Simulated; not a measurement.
# Mg2Ge (Fm-3m): optical mode 2 T1u single part against strain, fitted and tested on a withheld row

The database entry behind the starting cell differs from later determinations by our own check (0.1 to 0.3 % short, probably kX units), so it need not match the best structure at ambient conditions.

System: Mg2Ge (Fm-3m), 2 Mg and 1 Ge in the cell. From the study “Mg2Ge (Fm-3m) under uniaxial strain along [110]”.

Method: DFT PBEsol, scalar-relativistic, plane waves, PAW; PAW set soft_1. Settings shared by all rows: cutoff 420 eV, Gaussian occupations, smearing width 0.01 eV. These are harmonic frequencies at zero temperature: anharmonic shifts, linewidths and thermal expansion are left out. The PAW files were made for PBE; the program adapts parts of them to the functional of the run, but their partial waves stay those of PBE, an approximation that was not tested in this session. Only the zone centre was solved, so an instability at another wavevector cannot show here.

Optical modes are counted from below at rest and tracked from member to member by their patterns, and modes that stay within 0.3 cm⁻¹ of each other stand once; the edges not held and the atoms are relaxed in each cell; all runs use 12×12×12 k points and Gaussian smearing of 0.01 eV.

Results; the value marked ? is withheld:

```tsv
strain (%)	optical mode 2 T1u single part (cm⁻¹)
-4	227.73
-3	224.58
-2	221.50
-1	218.54
0	215.80
1	213.16
2	210.84
3	208.56
4	?
```

Q: What optical mode 2 T1u single part should the row at strain = 4 % hold? Fit a suitable law to the other rows.

**Law.** A mode that keeps its pattern shifts smoothly with strain, linearly at first; a cubic holds the slope and its change. In symbols, ω = c0 + c1 x + c2 x² + c3 x³, x in %, with optical mode 2 T1u single part in cm⁻¹.

**Fit.** Least squares on 8 rows gives c0 = 215.793, c1 = -2.6877, c2 = 0.086169 and c3 = 0.002803.

```tsv
strain (%)	computed	fit	computed − fit
-4	227.73	227.743	-0.013
-3	224.58	224.556	0.024
-2	221.50	221.491	0.009
-1	218.54	218.564	-0.024
0	215.80	215.793	0.007
1	213.16	213.194	-0.034
2	210.84	210.785	0.055
3	208.56	208.581	-0.021
```

At zero strain the mode shifts by -2.69 cm⁻¹, or -1.25 %, for each percent of strain.

**Prediction.** At strain = 4 % the law predicts 206.600 cm⁻¹. The computed value is 206.93 cm⁻¹, 0.330 above the prediction (0.2 % of it). The row lies beyond the fitted rows, so this is an extrapolation. The miss is 12 times the rms residual of the fit, 0.028.

So the prediction fails: the law follows the fitted rows but not this one.

Measured cost of this study's runs, whether or not they are used above (PBEsol, Mg2Ge, 3 atoms, cutoff 420 eV), all on 4 threads of Arm Neoverse V1, shared host:

| run | k-mesh | runs | wall time |
| --- | --- | --- | --- |
| cell relaxation | 10×10×10 | 1 | 4 s |
| cell relaxation | 12×12×12 | 9 | 3.5 to 26 s each |
| DFPT phonons | 12×12×12 | 9 | 16 to 77 s each |

[Logs are printed without paths, hosts, clocks, repeated set-up lines and the standing remarks that a program may print on its own settings, such as how far it seeks lower states.]

[Hosts, paths, dates, database ids (printed as entryN), source tags and the programs' standing remarks are cut or masked in the printed files.]
